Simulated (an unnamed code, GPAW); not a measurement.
# How RbZnCl3 (model structure) absorbs and reflects light

Wanted: where RbZnCl3 (model structure) starts to absorb, how strongly, and its refractive index. The cell was made here by substitution or stacking, whether or not such a phase is known. It was built so: All F replaced by Cl and K replaced by Rb in the Pm-3m structure of KZnF3. The cell is first relaxed with the unnamed code.

Program: GPAW 26.7.0. Level of theory: DFT, PBE, plane-wave PAW (GPAW data sets), scalar-relativistic, RPA, optical limit. Results are calculated unless marked as measured.

Report form: the programs' logs are mostly left out.

**1. The structure**

Symmetry: Pm-3m, No. 221, cubic system. The conventional cell has a = 5.167 Å, b = 5.167 Å, c = 5.167 Å, α = 90.00°, β = 90.00°, γ = 90.00°. Nearest to Rb lie 12 Cl at 3.65 Å. Nearest to Zn lie 6 Cl at 2.58 Å. Nearest to Cl lie 2 Zn at 2.58 Å and 4 Rb at 3.65 Å. All F replaced by Cl and K replaced by Rb in the Pm-3m structure of KZnF3. Farther neighbours and most contacts between anions are not listed.

**2. Relaxation**

Spectra hang on bond lengths, so the cell is first brought to its minimum.

This step: DFT, PBE, plane-wave PAW, default files, scalar-relativistic, relaxation (unnamed code).

input.yaml reads:

```yaml
crystal:
  lattice:
    - [5.16701613, 0.0, 0.0]
    - [0.0, 5.16701613, 0.0]
    - [0.0, 0.0, 5.16701613]
  atoms:
    - { symbol: Rb, position: [0.0, 0.0, 0.0] }
    - { symbol: Zn, position: [0.5, 0.5, 0.5] }
    - { symbol: Cl, position: [0.5, 0.0, 0.5] }
    - { symbol: Cl, position: [0.0, 0.5, 0.5] }
    - { symbol: Cl, position: [0.5, 0.5, 0.0] }
kpoints:
  mp_grid: { grid: [5, 5, 5] }
scf:
  occupations: { method: fermi_dirac, width: 0.05 }
hamiltonian:
  xc: pbe
output:
  forces: true
  stress: true
  write_density: true
  write_potential: true
  elf: true
  volumetric_format: npy
relax:
  f_tol: 0.02
  max_steps: 50
  cell: {}
```

Started as:

```sh
$ dft run input.yaml --threads 1 --pin off --max-ram 4096MiB --backend cpu --events-out ev --progress --plain --runs-dir out
```

The job ended after 12 s (1 thread of Arm Neoverse V2, shared host; peak memory 0.39 GiB).

The steps of the relaxation:

```csv
step,energy less that of the first step (eV),largest force component (eV/Å),pressure (GPa),volume (Å³)
1,0.0000,0.0000,-2.63,137.95
2,-0.0963,0.0000,-1.11,129.98
3,-0.1120,0.0000,0.25,124.74
4,-0.1125,0.0000,-0.02,125.66
5*,-0.1110,0.0000,-0.02,125.66
```

Relaxation steps marked * repeat the geometry before them on a plane-wave basis chosen anew for their cell, so energy and pressure can jump there.

Forces are held to the 48 operations that the run works with; a distortion that breaks them can't arise in this run.

```csv
"conventional cell, symmetrised",before,after,change
a (Å),5.167,5.009,-3.1 %
b (Å),5.167,5.009,-3.1 %
c (Å),5.167,5.009,-3.1 %
volume (Å³/atom),27.59,25.13,-8.9 %
```

Final coordinates:

```xyz
5
Lattice="5.0088 0.0000 0.0000 0.0000 5.0088 0.0000 0.0000 0.0000 5.0088" Properties=species:S:1:pos:R:3 pbc="T T T"
Rb    0.0000    0.0000    0.0000
Zn    2.5044    2.5044    2.5044
Cl    2.5044    0.0000    2.5044
Cl    0.0000    2.5044    2.5044
Cl    2.5044    2.5044    0.0000
```

The relaxation ends with a pressure of -0.02 GPa.

**3. Ground state**

The self-consistent density comes first; it also tells whether there is a gap, which decides the occupations and the need for a Drude term.

This step: DFT, PBE, plane-wave PAW (GPAW data sets), scalar-relativistic, ground state (GPAW 26.7.0).

gs.py reads:

```python
from ase import Atoms
from ase.dft.bandgap import bandgap
from gpaw import GPAW, PW, FermiDirac

atoms = Atoms(['Rb', 'Zn', 'Cl', 'Cl', 'Cl'],
              cell=[[5.00876975, 0.00000000, 0.00000000],
                    [0.00000000, 5.00876975, 0.00000000],
                    [0.00000000, 0.00000000, 5.00876975]],
              scaled_positions=[[0.00000000, 1.00000000, 1.00000000],
                                [0.50000000, 0.50000000, 0.50000000],
                                [0.50000000, 1.00000000, 0.50000000],
                                [0.00000000, 0.50000000, 0.50000000],
                                [0.50000000, 0.50000000, 0.00000000]],
              pbc=[True, True, True])
atoms.calc = GPAW(mode=PW(500), xc='PBE', kpts={'size': (5, 5, 5), 'gamma': True},
                  occupations=FermiDirac(0.05), maxiter=150, txt='gs.txt')
print('energy (eV)', atoms.get_potential_energy())
print('Fermi level (eV)', atoms.calc.get_fermi_level())
print('valence electrons', atoms.calc.get_number_of_electrons())
print('gap (eV)', bandgap(atoms.calc, output=None)[0])
print('direct gap (eV)', bandgap(atoms.calc, direct=True, output=None)[0])
atoms.calc.write('gs.gpw')
```

Started as:

```sh
$ OMP_NUM_THREADS=1 python gs.py
```

This step gave:

- energy: -14.61 eV
- Fermi energy: 2.137 eV
- gap on the k-mesh: 1.473 eV
- direct gap on the mesh: 1.810 eV
- electrons: 42

There is a gap, 1.47 eV on this mesh (points off the mesh can give less), so no carriers' term is needed.

**4. Bands for the response**

The response needs many more empty bands than the density does.

This step: DFT, PBE, plane-wave PAW (GPAW data sets), scalar-relativistic, bands at fixed density (GPAW 26.7.0).

nscf.py reads:

```python
from ase.dft.bandgap import bandgap
from gpaw import GPAW, FermiDirac

calc = GPAW('gs.gpw').fixed_density(kpts={'size': (6, 6, 6), 'gamma': True}, nbands=68, convergence={'bands': 62},
                                    occupations=FermiDirac(0.001), txt='nscf.txt')
print('gap (eV)', bandgap(calc, output=None)[0])
print('direct gap (eV)', bandgap(calc, direct=True, output=None)[0])
print('top band over the Fermi level (eV)', min(calc.get_eigenvalues(kpt=k)[61] for k in range(len(calc.get_ibz_k_points()))) - calc.get_fermi_level())
calc.write('full.gpw', mode='all')
```

Started as:

```sh
$ OMP_NUM_THREADS=1 python nscf.py
```

This step gave:

* gap on the k-mesh: 1.394 eV

**5. Dielectric function, RPA**

Local fields let the induced charge screen the field inside the cell, which as a rule lowers ε, most along directions where the density is uneven.

This step: DFT, PBE, plane-wave PAW (GPAW data sets), scalar-relativistic, RPA, optical limit (GPAW 26.7.0).

df.py reads:

```python
from gpaw.response.df import DielectricFunction

df = DielectricFunction('full.gpw', frequencies={'type': 'nonlinear', 'domega0': 0.03, 'omega2': 8},
                        ecut=50,
                        eta=0.1,
                        nbands=62,
                        txt='df.txt')
for direction in ['x']:
    df.get_dielectric_function(xc='RPA', direction=direction, filename=f'df_{direction}.csv')
```

Started as:

```sh
$ OMP_NUM_THREADS=1 python df.py
```

Read-outs, printed or worked out from the files:

```
electronic dielectric constant ε∞, mean over x, y and z (by symmetry where fewer were run) : 3.396
main peak of Im epsilon, first axis                                                        : 7.135 eV
```

Some rows of df_x.csv (energy; Re and Im without local fields; Re and Im with them):

```text
0.000000, 3.851864, 0.000000, 3.396421, 0.000000
0.555532, 3.881681, 0.011232, 3.424381, 0.010567
1.143969, 3.999857, 0.033181, 3.536741, 0.031926
1.768324, 4.305640, 0.553253, 3.835296, 0.560225
2.431988, 4.680258, 0.682972, 4.189542, 0.677398
3.138794, 3.996817, 1.031405, 3.449116, 1.061545
3.893091, 4.938135, 0.813731, 4.285353, 0.772473
4.699832, 4.964212, 1.575227, 4.048899, 1.436005
5.564682, 3.989905, 3.025627, 3.387047, 2.444843
6.494155, 3.681325, 2.846843, 3.376905, 2.543670
7.495775, 3.816708, 2.237921, 2.773668, 1.947520
8.578281, 3.082824, 4.326944, 2.195057, 2.930074
9.751884, 0.924688, 3.645432, 1.194456, 2.527987
11.028587, 0.906044, 2.624281, 0.849436, 1.744918
12.422601, -0.426395, 2.601850, 0.579797, 2.207144
13.950874, 0.223308, 1.317988, 0.390543, 1.197858
15.633783, 0.798835, 1.484020, 0.599059, 1.210540
17.496047, -0.129148, 2.023845, 0.810783, 1.035690
19.567954, -0.215790, 0.799660, 0.407942, 0.922662
```

The Im ε, E ∥ x has structure finer than the step of the table below, so its rows give means over 0.5 eV, whole bins alone (the curve runs from 0 to 19.9 eV). Peaks (eV: height): 5.56: 2.44, 6.55: 2.62, 7.15: 3.27, 7.85: 2.97, 8.64: 3.08, 10.10: 2.72, 12.34: 2.32.

Values under the direct gap are tails of Lorentzian lines. Im ε, E ∥ x against photon energy; means over each step:

```csv
photon energy (eV),"Im ε, E ∥ x"
0.5,0.00954
1.0,0.0254
1.5,0.139
2.0,0.316
2.5,0.638
3.0,1.07
3.5,0.406
4.0,1.02
4.5,1.26
5.0,1.96
5.5,2.02
6.0,1.85
6.5,2.18
7.0,2.46
7.5,2.09
8.0,2.62
8.5,2.89
9.0,2.82
9.5,2.58
10.0,2.53
10.5,1.97
11.0,1.81
11.5,1.67
12.0,2.03
12.5,2.14
13.0,1.68
13.5,1.41
14.0,1.17
14.5,1.15
15.0,1.05
15.5,1.22
16.0,1.02
16.5,1.03
17.0,0.951
17.5,1.03
18.0,1.00
18.5,1.05
19.0,1.13
19.5,0.976
```

Re ε, E ∥ x against photon energy:

```csv
photon energy (eV),"Re ε, E ∥ x"
0.0,3.40
0.5,3.42
1.0,3.50
1.5,3.71
2.0,3.51
2.5,3.94
3.0,3.44
3.5,3.37
4.0,4.14
4.5,3.76
5.0,3.73
5.5,3.66
6.0,2.98
6.5,3.34
7.0,3.42
7.5,2.78
8.0,2.17
8.5,2.17
9.0,1.80
9.5,1.14
10.0,1.26
10.5,0.859
11.0,0.832
11.5,1.13
12.0,1.35
12.5,0.573
13.0,0.319
13.5,0.406
14.0,0.413
14.5,0.632
15.0,0.738
15.5,0.725
16.0,0.516
16.5,0.701
17.0,0.735
17.5,0.810
18.0,0.694
18.5,0.756
19.0,0.638
19.5,0.423
```

Table of refractive index n and extinction k by photon energy:

```csv
photon energy (eV),n,k
0.0,1.84,0
0.5,1.85,0.00253
1.0,1.87,0.00647
1.5,1.93,0.0231
2.0,1.87,0.0573
2.5,2.00,0.241
3.0,1.87,0.268
3.5,1.84,0.0775
4.0,2.05,0.263
4.5,1.96,0.245
5.0,2.01,0.552
5.5,1.99,0.547
6.0,1.80,0.525
6.5,1.94,0.657
7.0,1.95,0.607
7.5,1.76,0.556
8.0,1.65,0.743
8.5,1.70,0.837
9.0,1.61,0.895
9.5,1.37,0.862
10.0,1.43,0.889
10.5,1.19,0.743
11.0,1.18,0.747
11.5,1.26,0.667
12.0,1.38,0.746
12.5,1.16,0.878
13.0,1.00,0.827
13.5,0.971,0.733
14.0,0.903,0.634
14.5,0.995,0.599
15.0,1.00,0.517
15.5,1.05,0.617
16.0,0.899,0.540
16.5,1.00,0.551
17.0,0.984,0.482
17.5,1.03,0.503
18.0,0.973,0.502
18.5,1.01,0.517
19.0,0.997,0.597
19.5,0.863,0.567
```

The Im ε, E ∥ x has structure finer than the step of the table below, so its rows give means over 0.5 eV, whole bins alone (the curve runs from 0 to 19.9 eV). Peaks (eV: height): without local fields 4.98: 2.66, 5.56: 3.03, 6.49: 2.85, 7.10: 3.60, 8.64: 4.48, 9.15: 4.71, 12.02: 3.45; with local fields 5.56: 2.44, 6.55: 2.62, 7.15: 3.27, 7.85: 2.97, 8.64: 3.08, 10.10: 2.72, 12.34: 2.32.

Values under the direct gap are tails of Lorentzian lines. The Im ε, E ∥ x by photon energy; means over each step:

```csv
photon energy (eV),without local fields,with local fields
0.5,0.0101,0.00954
1.0,0.0265,0.0254
1.5,0.139,0.139
2.0,0.313,0.316
2.5,0.635,0.638
3.0,1.04,1.07
3.5,0.400,0.406
4.0,1.06,1.02
4.5,1.32,1.26
5.0,2.30,1.96
5.5,2.46,2.02
6.0,2.23,1.85
6.5,2.47,2.18
7.0,2.73,2.46
7.5,2.39,2.09
8.0,3.32,2.62
8.5,4.08,2.89
9.0,4.30,2.82
9.5,3.96,2.58
10.0,3.61,2.53
10.5,2.69,1.97
11.0,2.63,1.81
11.5,2.83,1.67
12.0,3.23,2.03
12.5,2.58,2.14
13.0,1.87,1.68
13.5,1.67,1.41
14.0,1.38,1.17
14.5,1.35,1.15
15.0,1.37,1.05
15.5,1.44,1.22
16.0,1.57,1.02
16.5,2.03,1.03
17.0,1.88,0.951
17.5,1.92,1.03
18.0,1.63,1.00
18.5,1.54,1.05
19.0,1.17,1.13
19.5,0.881,0.976
```

The loss function −Im 1/ε at q → 0, E ∥ x has structure finer than the step of the table below, so its rows give means over 0.5 eV, whole bins alone (the curve runs from 0 to 19.9 eV). Peaks (eV: height): 7.27: 0.270, 10.45: 0.483, 14.04: 0.786, 15.93: 0.804, 16.75: 0.720, 19.57: 0.907.

Values under the direct gap are tails of Lorentzian lines. Table of loss function −Im 1/ε at q → 0, E ∥ x by energy loss; means over each step:

energy loss (eV), loss function −Im 1/ε at q → 0, E ∥ x and a bar:
```
      0.5      0.001 
      1.0      0.002 
      1.5      0.010 
      2.0      0.024 #
      2.5      0.040 #
      3.0      0.081 ###
      3.5      0.038 #
      4.0      0.054 ##
      4.5      0.082 ###
      5.0      0.111 ####
      5.5      0.134 #####
      6.0      0.150 #####
      6.5      0.151 #####
      7.0      0.169 ######
      7.5      0.185 #######
      8.0      0.202 #######
      8.5      0.220 ########
      9.0      0.260 #########
      9.5      0.315 ###########
     10.0      0.334 ############
     10.5      0.430 ###############
     11.0      0.452 ################
     11.5      0.414 ###############
     12.0      0.359 #############
     12.5      0.429 ###############
     13.0      0.575 ####################
     13.5      0.652 #######################
     14.0      0.734 ##########################
     14.5      0.672 ########################
     15.0      0.652 #######################
     15.5      0.607 ######################
     16.0      0.742 ##########################
     16.5      0.664 ########################
     17.0      0.674 ########################
     17.5      0.618 ######################
     18.0      0.673 ########################
     18.5      0.640 #######################
     19.0      0.684 ########################
     19.5      0.846 ##############################
```

At chosen wavelengths:

```csv
wavelength (nm),n,k,R (%),1/α
1550,1.86,0.005,9.0,27 µm
1064,1.88,0.009,9.4,9.5 µm
633,1.86,0.072,9.1,698 nm
405,1.87,0.261,9.9,124 nm
365,1.77,0.115,7.8,252 nm
248,2.01,0.552,14.1,36 nm
193,1.97,0.545,13.5,28 nm
```

Below the direct gap, k and the depth come from the tails of the Lorentzian lines, not from transitions.

Rows near the edge hang on the gap, which this functional as a rule makes too small, and phonon-assisted absorption is left out.

**6. Results**

```json
{"electronic dielectric constant ε∞, mean over x, y and z (by symmetry where fewer were run) (RPA)": "3.40", "main peak of Im epsilon, first axis": "7.14 eV"}
```

What this shows: At this level (PBE, RPA) RbZnCl3 has ε∞ = 3.40 and n = 1.86 at 1550 nm, and Im ε peaks at 7.1 eV. The cell shrank by 8.9 % in volume. On the mesh the gap is 1.39 eV and the least direct gap 1.81 eV, so on this mesh the band edges lie at different points. Local fields change the static value along x from 3.85 to 3.40 (-12 %). Distinct maxima of Im ε, read by a parabola through the highest points, lie at 7.14 eV (3.3), 7.86 eV (3.0), 8.65 eV (3.1) and 10.10 eV (2.7). Excitons and phonon-assisted transitions are missing; PBE gaps are as a rule too small, which pulls the onset down and ε∞ up. The sum runs over mesh points, so small or evenly spaced maxima can still be ripples of the mesh. In this version of GPAW the matrix elements of the optical limit are incomplete, which can lower ε − 1 by up to a tenth where first-row anions or d states rule, and shift it by more in d metals.

[Machine, clock and banner lines and Python warnings are left out of the logs.]

[Logs are printed without paths, hosts, clocks, repeated set-up lines and the standing remarks that a program may print on its own settings, such as how far it seeks lower states.]

[Hosts, paths, dates, database ids (printed as entryN), source tags and the programs' standing remarks are cut or masked in the printed files.]
